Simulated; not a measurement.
## Quasiparticle gap of SiS2 (layers cut from the bulk crystal)

Aim: the quasiparticle gap of SiS2 (layers cut from the bulk crystal), starting from PBEsol.

Method: PBEsol, then G0W0 on it, plane waves, PAW.

### 1. The structure

The cell holds 12 atoms: 8 S and 4 Si. Cell: a = 7.947 Å, b = 5.880 Å, c = 33.200 Å, α = 90.0°, β = 90.0°, γ = 90.0°. It derives from SiS2. Vacuum lies along c.

As a file:

```cif
data_structure
_symmetry_space_group_name_H-M 'P 1'
_symmetry_Int_Tables_number 1
_cell_length_a 7.9469
_cell_length_b 5.8796
_cell_length_c 33.2000
_cell_angle_alpha 90.000
_cell_angle_beta 90.000
_cell_angle_gamma 90.000
_cell_volume 1551.24
loop_
_atom_site_label
_atom_site_type_symbol
_atom_site_fract_x
_atom_site_fract_y
_atom_site_fract_z
_atom_site_occupancy
S1 S 0.64644 0.01584 0.45453 1
S2 S 0.85356 0.51584 0.45453 1
S3 S 0.10322 0.98007 0.45845 1
S4 S 0.39678 0.48007 0.45845 1
Si5 Si 0.86453 0.85404 0.47812 1
Si6 Si 0.63547 0.35404 0.47812 1
Si7 Si 0.36453 0.51722 0.52188 1
Si8 Si 0.13547 0.01722 0.52188 1
S9 S 0.89678 0.89119 0.54155 1
S10 S 0.60322 0.39119 0.54155 1
S11 S 0.14644 0.35542 0.54547 1
S12 S 0.35356 0.85542 0.54547 1
```

The start is a generated structure, not a measured one. The Coulomb interaction is cut off across the vacuum.

The logs state that the PAW files were generated under PBE.

### 2. Relaxing the structure

The structure is relaxed first.

This step: DFT, PBEsol-D3(BJ), plane waves, PAW; PAW set soft_1.

input.yaml reads:

```yaml
crystal:
  lattice:
    - [7.94685621, 0.0, 0.0]
    - [0.0, 5.8795711752, 0.0]
    - [0.0, 0.0, 33.2]
  atoms:
    - { symbol: S, position: [0.64643501, 0.01583565, 0.4545304978] }
    - { symbol: S, position: [0.85356499, 0.51583565, 0.4545304978] }
    - { symbol: S, position: [0.10322235, 0.98007174, 0.4584499137] }
    - { symbol: S, position: [0.39677765, 0.48007174, 0.4584499137] }
    - { symbol: Si, position: [0.86453094, 0.85404008, 0.4781171884] }
    - { symbol: Si, position: [0.63546906, 0.35404008, 0.4781171884] }
    - { symbol: Si, position: [0.36453094, 0.51722014, 0.5218828116] }
    - { symbol: Si, position: [0.13546906, 0.01722014, 0.5218828116] }
    - { symbol: S, position: [0.89677765, 0.89118848, 0.5415500863] }
    - { symbol: S, position: [0.60322235, 0.39118848, 0.5415500863] }
    - { symbol: S, position: [0.14643501, 0.35542457, 0.5454695022] }
    - { symbol: S, position: [0.35356499, 0.85542457, 0.5454695022] }
  periodic: [true, true, false]
kpoints:
  mp_grid: { grid: [2, 4, 1] }
hamiltonian:
  xc: pbesol
  dispersion: d3bj
  pseudopotentials: { kind: paw, paw: { folder: soft_1 }, xc_functional: pbe }
scf:
  occupations: { method: fermi_dirac, width: 0.02 }
relax:
  f_tol: 0.01
  max_steps: 100
  cell: {}
```

On the command line:

```console
dft run input.yaml --threads 4 --pin off --max-ram 17510MiB --backend cpu --events-out ev --progress --plain --runs-dir out
```

Numbers of over 12 decimals in the logs are rounded to 6 here.

The log of the run:

```text
Engine: dft, x86_64-unknown-linux-gnu
Pseudopotentials: kind: paw
Pseudopotential: S, paw, valence charge 6, recommended cutoff 420 eV (normal), soft_1/S.paw
Pseudopotential: Si, paw, valence charge 4, recommended cutoff 420 eV (normal), soft_1/Si.paw
Functional definition: PBEsol
  exchange = pbesol_x
  correlation = pbesol_c
Crystal: 12 atoms, lattice volume = 1551.240 Å³
Basis set: ecut = 420 eV, 30347 PW (Γ), exchange–correlation on 108×80×450 points (8 copies of the dense FFT grid, shifted against one another)
Bands: 44, of which v1, the nominal top of the filled ones, is band 32 counted from 1 (31 counted from 0)
Symmetry: 4 space group operations
Space group: P21/c (ITA 14), of the structure as read, at distance tolerance 1.2e-4 Å
k-points: 6 of 8
Non-local potential: S, projectors of the file, l = 0: 2, l = 1: 2, l = 2: 1
Non-local potential: Si, projectors of the file, l = 0: 2, l = 1: 2, l = 2: 1
PAW form: soft (Blöchl's): semilocal exchange-correlation on the pseudo side does not see the compensation charge
PAW frozen core: S, regenerated for the run's functional, and the local potential with it (the file was generated under x = pbe(κ = 0.804, μ = 0.219515), c = pbe(β = 0.066725))
PAW frozen core: Si, regenerated for the run's functional, and the local potential with it (the file was generated under x = pbe(κ = 0.804, μ = 0.219515), c = pbe(β = 0.066725))
PAW one-centre angular grid: S, 110 points (default); XC on 64 Gauss nodes
PAW one-centre angular grid: Si, 110 points (default); XC on 64 Gauss nodes
Initial density: superposition of atomic densities (neutral atoms: chi_scale 0, normalization atom)
Initial wavefunctions: pseudopotential atomic-orbital guess
Functional: x = pbesol(κ = 0.804, μ = 0.123457), c = pbesol(β = 0.046)
SCF iter   1: F=—  HF=-9576.505910 eV  |F-HF|=—  |Δ(HF+E_count)|=         —  Δρ=1.84e-2  dr2=5.66e0  ethr=3.10e-3  ⟨swp⟩=17.2  Hψ=2403  notcnv=0
preconditioner: auto → Resta (q_TF=auto, 1.604 Å⁻¹)  ε∞=1.5  [insulator: Δε(μ)=3.790 eV  Ē_g=10.376 eV  σ=0.020 eV  W_gap=1.00  n_scr=114 (ndim 8)  ℏωp=7.5 eV  f_vac=0.778  D(μ)=0.00/eV (n_scr^D=0)  ε∞_Penn≈1.5  vacuum switching on, ρ_ref=7.8e-3 e/Å³]
SCF iter   2: F=—  HF=-9574.762715 eV  |F-HF|=—  |Δ(HF+E_count)|=    1.74e0  Δρ=7.64e-3  dr2=5.66e-1  ethr=3.10e-3  ⟨swp⟩=3.0  Hψ=554  notcnv=0  defer=41
SCF iter   3: F=—  HF=-9574.657590 eV  |F-HF|=—  |Δ(HF+E_count)|=   1.05e-1  Δρ=2.17e-3  dr2=5.71e-2  ethr=8.84e-4  ⟨swp⟩=3.2  Hψ=457  notcnv=0  defer=41
SCF iter   4: F=—  HF=-9574.654817 eV  |F-HF|=—  |Δ(HF+E_count)|=   2.77e-3  Δρ=5.53e-4  dr2=1.38e-2  ethr=8.92e-5  ⟨swp⟩=4.7  Hψ=601  notcnv=0  defer=41
SCF iter   5: F=—  HF=-9574.651576 eV  |F-HF|=—  |Δ(HF+E_count)|=   3.24e-3  Δρ=1.17e-4  dr2=1.76e-4  ethr=2.15e-5  ⟨swp⟩=3.2  Hψ=468  notcnv=0  defer=41
SCF iter   6: F=—  HF=-9574.651669 eV  |F-HF|=—  |Δ(HF+E_count)|=   9.23e-5  Δρ=4.18e-5  dr2=2.32e-5  ethr=2.75e-7  ⟨swp⟩=3.2  Hψ=575  notcnv=0  defer=41
SCF iter   7: F=—  HF=-9574.651675 eV  |F-HF|=—  |Δ(HF+E_count)|=   6.49e-6  Δρ=8.91e-6  dr2=1.41e-6  ethr=3.63e-8  ⟨swp⟩=2.8  Hψ=584  notcnv=0  defer=41
SCF iter   8: F=—  HF=-9574.651676 eV  |F-HF|=—  |Δ(HF+E_count)|=   7.82e-7  Δρ=3.36e-6  dr2=3.57e-7  ethr=2.21e-9  ⟨swp⟩=2.7  Hψ=462  notcnv=0  defer=41
SCF iter   9: F=-9574.651676 eV  HF=-9574.651676 eV  |F-HF|=8.51e-9  |Δ(HF+E_count)|=   4.35e-8  Δρ=9.01e-7  dr2=1.20e-8  ethr=1.56e-10  ⟨swp⟩=7.0  Hψ=1311  notcnv=0
SCF 1 converged in 9 iterations: F = -9574.651676 eV  dr2 = 1.20e-8
  greatest PAW one-centre occupation: 0.862 electrons in one spin orbital (limit 2), on the S atom at site 9 (counted from 0), in its partial waves of l = 0
relax step   1: F+E_penalty+E_count = -9574.65167591 eV  Δ(F+E_penalty+E_count) = +0.000e0 eV  max|allowed force component| = 1.261e-1 eV/Å  Δτ_max = 0.0000 Å  P = -0.493 N/m  Ω = 1551.240 Å³  fix = [c, alpha, beta]  reactions: c -0.000 N/m; alpha -0.000 N/m/rad  (9 SCF iters, dr2 threshold 1.00e-7 eV, accepted)
[... from here on, the SCF cycles and remarks between the steps are left out ...]
relax step   2: F+E_penalty+E_count = -9574.70358979 eV  Δ(F+E_penalty+E_count) = -5.191e-2 eV  max|allowed force component| = 8.526e-2 eV/Å  Δτ_max = 0.0518 Å  P = -0.257 N/m  Ω = 1511.030 Å³  energy of the carried Pulay correction = +6.563e-4 eV  fix = [c, alpha, beta]  reactions: c -0.000 N/m; alpha -0.000 N/m/rad  (6 SCF iters, dr2 threshold 9.94e-7 eV, accepted)
relax step   3: F+E_penalty+E_count = -9574.72661397 eV  Δ(F+E_penalty+E_count) = -2.302e-2 eV  max|allowed force component| = 4.878e-2 eV/Å  Δτ_max = 0.0842 Å  P = -0.119 N/m  Ω = 1473.212 Å³  energy of the carried Pulay correction = +1.289e-3 eV  fix = [c, alpha, beta]  reactions: c -0.000 N/m; alpha +0.000 N/m/rad  (7 SCF iters, dr2 threshold 4.54e-7 eV, accepted)
relax step   4: F+E_penalty+E_count = -9574.73090861 eV  Δ(F+E_penalty+E_count) = -4.295e-3 eV  max|allowed force component| = 3.251e-2 eV/Å  Δτ_max = 0.0185 Å  P = -0.081 N/m  Ω = 1470.595 Å³  energy of the carried Pulay correction = +1.334e-3 eV  fix = [c, alpha, beta]  reactions: c -0.000 N/m; alpha +0.000 N/m/rad  (5 SCF iters, dr2 threshold 1.49e-7 eV, accepted)
relax step   5: F+E_penalty+E_count = -9574.73840672 eV  Δ(F+E_penalty+E_count) = -7.498e-3 eV  max|allowed force component| = 1.189e-2 eV/Å  Δτ_max = 0.0507 Å  P = -0.027 N/m  Ω = 1457.125 Å³  energy of the carried Pulay correction = +1.564e-3 eV  fix = [c, alpha, beta]  reactions: c -0.000 N/m; alpha +0.000 N/m/rad  (7 SCF iters, dr2 threshold 6.61e-8 eV, accepted)
relax step   6: F+E_penalty+E_count = -9574.73947277 eV  Δ(F+E_penalty+E_count) = -1.066e-3 eV  max|allowed force component| = 6.090e-3 eV/Å  Δτ_max = 0.0167 Å  P = -0.005 N/m  Ω = 1452.300 Å³  energy of the carried Pulay correction = +1.646e-3 eV  fix = [c, alpha, beta]  reactions: c -0.000 N/m; alpha -0.000 N/m/rad  (7 SCF iters, dr2 threshold 8.84e-9 eV, accepted)
relax step   7: F+E_penalty+E_count = -9574.73956496 eV  Δ(F+E_penalty+E_count) = -9.219e-5 eV  max|allowed force component| = 1.703e-2 eV/Å  Δτ_max = 0.0207 Å  P = -0.021 N/m  Ω = 1446.127 Å³  energy of the carried Pulay correction = +1.753e-3 eV  fix = [c, alpha, beta]  (8 SCF iters, rejected (line search))
relax step   8: F+E_penalty+E_count = -9574.73973255 eV  Δ(F+E_penalty+E_count) = -2.598e-4 eV  max|allowed force component| = 4.024e-3 eV/Å  Δτ_max = 0.0103 Å  P = +0.004 N/m  Ω = 1449.066 Å³  energy of the carried Pulay correction = +1.702e-3 eV  fix = [c, alpha, beta]  reactions: c +0.000 N/m; alpha +0.000 N/m/rad  (8 SCF iters, accepted)
relax step   9: F+E_penalty+E_count = -9574.73824067 eV  Δ(F+E_penalty+E_count) = +1.492e-3 eV  max|allowed force component| = 4.039e-3 eV/Å  Δτ_max = 0.0000 Å  P = +0.004 N/m  Ω = 1449.066 Å³  fix = [c, alpha, beta]  reactions: c +0.000 N/m; alpha +0.000 N/m/rad  stress off target by 5.27e-3 N/m on what of the cell is left free  SCF on the basis re-selected at this cell (its energy is not comparable with the rows above)  (6 SCF iters)
basis re-selected at this cell: Δ(F+E_penalty+E_count) = +1.492e-3 eV, ΔP = -0.001 N/m vs the last step (what re-selecting the basis moved, of the pressure what is left beyond the Pulay correction that the steps carried, after the strain that the cell walked since its last selection, with what the two solves' SCF thresholds leave and, on support functions, any second-order correction that the steps lacked; it is no m [...]
SCF converged after 6 iterations
Free energy (F): -9574.738241 eV
Harris-Foulkes:  -9574.738241 eV  (|F-HF|=1.20e-10)
Internal energy: -9574.738241 eV  (E = F + TS)
E sigma→0 (E₀):  -9574.738241 eV
Fermi energy:    -4.858169 eV
--- Per-component energies (eV) ---
  E_band       = -747.749320
  E_kinetic    = 1017.208951
  E_local      = -57750.549822  (includes V_loc(G=0)·N_el)
  E_nonlocal   = 366.054535
  E_hartree    = 28278.500370
  E_xc         = -928.818255
  E_vxc        = -852.941996  (∫ρ·V_xc dr)
  E_paw        = -6729.410221  (= ΣΔE_a)
  E_vpaw       = -84.522152  (= ΣTr[D̂ρ^β])
  E_aug_tail   = 0.000135  (compensation charges beyond the density's cutoff)
  E_ewald      = 26173.412070
  E_disp       = -1.757842  (pairwise vdW)
  E_core_change = 0.621838  (= ΣΔE_core)
  E_smearing   = -0.000000  (= −TS)
  E_closure    = 0.000000  (closes the sum)
  Σ components = -9574.738241   (vs F -9574.738241, Δ=0.00e0)
--- Forces (eV/Å), atoms counted from 1 ---
  atom   1  S     -0.00180810     0.00017924     0.00159919
  atom   2  S      0.00180810     0.00017924     0.00159919
  atom   3  S      0.00403890     0.00189498    -0.00083988
  atom   4  S     -0.00403890     0.00189498    -0.00083988
  atom   5  Si     0.00026890     0.00041469     0.00046500
  atom   6  Si    -0.00026890     0.00041469     0.00046500
  atom   7  Si     0.00026890    -0.00041469    -0.00046500
  atom   8  Si    -0.00026890    -0.00041469    -0.00046500
  atom   9  S     -0.00403890    -0.00189498     0.00083988
  atom  10  S      0.00403890    -0.00189498     0.00083988
  atom  11  S     -0.00180810    -0.00017924    -0.00159919
  atom  12  S      0.00180810    -0.00017924    -0.00159919
  max |Σ_I F_I| component: 8.67e-19 eV/Å
--- 2D stress c σ (N/m, compression-positive) ---
        0.001856      -0.000000       0.000000
       -0.000000       0.005267      -0.000000
        0.000000      -0.000000       0.000000
  P = ½ c Tr σ = 0.0036 N/m
--- Relaxed structure (8 steps of the walk, 7 accepted, 1 SCFs on fresh bases) ---
  F+E_penalty+E_count = -9574.73824067 eV   max|allowed force component| = 4.039e-3 eV/Å   (the final SCF, on the basis selected at the relaxed cell)
  cell:  # Å, volume = 1449.0657 Å³
    - [7.535106, 0, 0]
    - [0, 5.792428, 0]
    - [0, 0, 33.2]
  atoms:
    - { symbol: S, position: [0.634301, 0.00650792, 0.452105] }
    - { symbol: S, position: [0.865699, 0.506508, 0.452105] }
    - { symbol: S, position: [0.115248, 0.988498, 0.459352] }
    - { symbol: S, position: [0.384752, 0.488498, 0.459352] }
    - { symbol: Si, position: [0.864458, 0.847140, 0.476781] }
    - { symbol: Si, position: [0.635542, 0.347140, 0.476781] }
    - { symbol: Si, position: [0.364458, 0.524120, 0.523219] }
    - { symbol: Si, position: [0.135542, 0.024120, 0.523219] }
    - { symbol: S, position: [0.884752, 0.882762, 0.540648] }
    - { symbol: S, position: [0.615248, 0.382762, 0.540648] }
    - { symbol: S, position: [0.134301, 0.364752, 0.547895] }
    - { symbol: S, position: [0.365699, 0.864752, 0.547895] }
```

It took 63 s on 4 threads of Intel Xeon 6975P-C (Granite Rapids), shared host; peak memory 2.1 GiB; 3.9 min of CPU time.

Step by step:

```tsv
step	energy less that of the first step (eV)	largest force component (eV/Å)	volume (Å³)
1	0.0000	0.1261	1551.24
2	-0.0519	0.0853	1511.03
3	-0.0749	0.0488	1473.21
4	-0.0792	0.0325	1470.60
5	-0.0867	0.0119	1457.13
6	-0.0878	0.0061	1452.30
7	-0.0879	0.0170	1446.13
8	-0.0881	0.0040	1449.07
9*	-0.0866	0.0040	1449.07
```

Relaxation steps marked * repeat the geometry before them on a plane-wave basis chosen anew for their cell, so energy and pressure can jump there. Relaxation step 7 was tried and not accepted.

Forces are held to the 4 operations that the run works with; a distortion that breaks them can't arise in this run.

```tsv
cell as run	before	after	change
a (Å)	7.947	7.535	-5.2 %
b (Å)	5.880	5.792	-1.5 %
```

The atoms that moved most (Å, along periodic axes as changes of fractional coordinates times the final cell, across vacuum about the mean position):

```tsv
atom	dx	dy	dz	length
S2	0.091	-0.054	-0.081	0.133
S1	-0.091	-0.054	-0.081	0.133
S11	-0.091	0.054	0.081	0.133
S12	0.091	0.054	0.081	0.133
S4	-0.091	0.049	0.030	0.107
S9	-0.091	-0.049	-0.030	0.107
S10	0.091	-0.049	-0.030	0.107
S3	0.091	0.049	0.030	0.107
```

[end of part 1 of 3]

[Paths, hosts, dates, memory and timing lines, banners, echoed tables and standing remarks are left out of the program output.]

[Logs are printed without paths, hosts, clocks, repeated set-up lines and the standing remarks that a program may print on its own settings, such as how far it seeks lower states.]

[Runs of the session that timed out or met a known fault of the program may be left out.]

[Cells called generated may have been cut or substituted from an entry of the Crystallography Open Database or the Materials Project.]

[Hosts, paths, dates, database ids (printed as entryN), source tags and the programs' standing remarks are cut or masked in the printed files.]
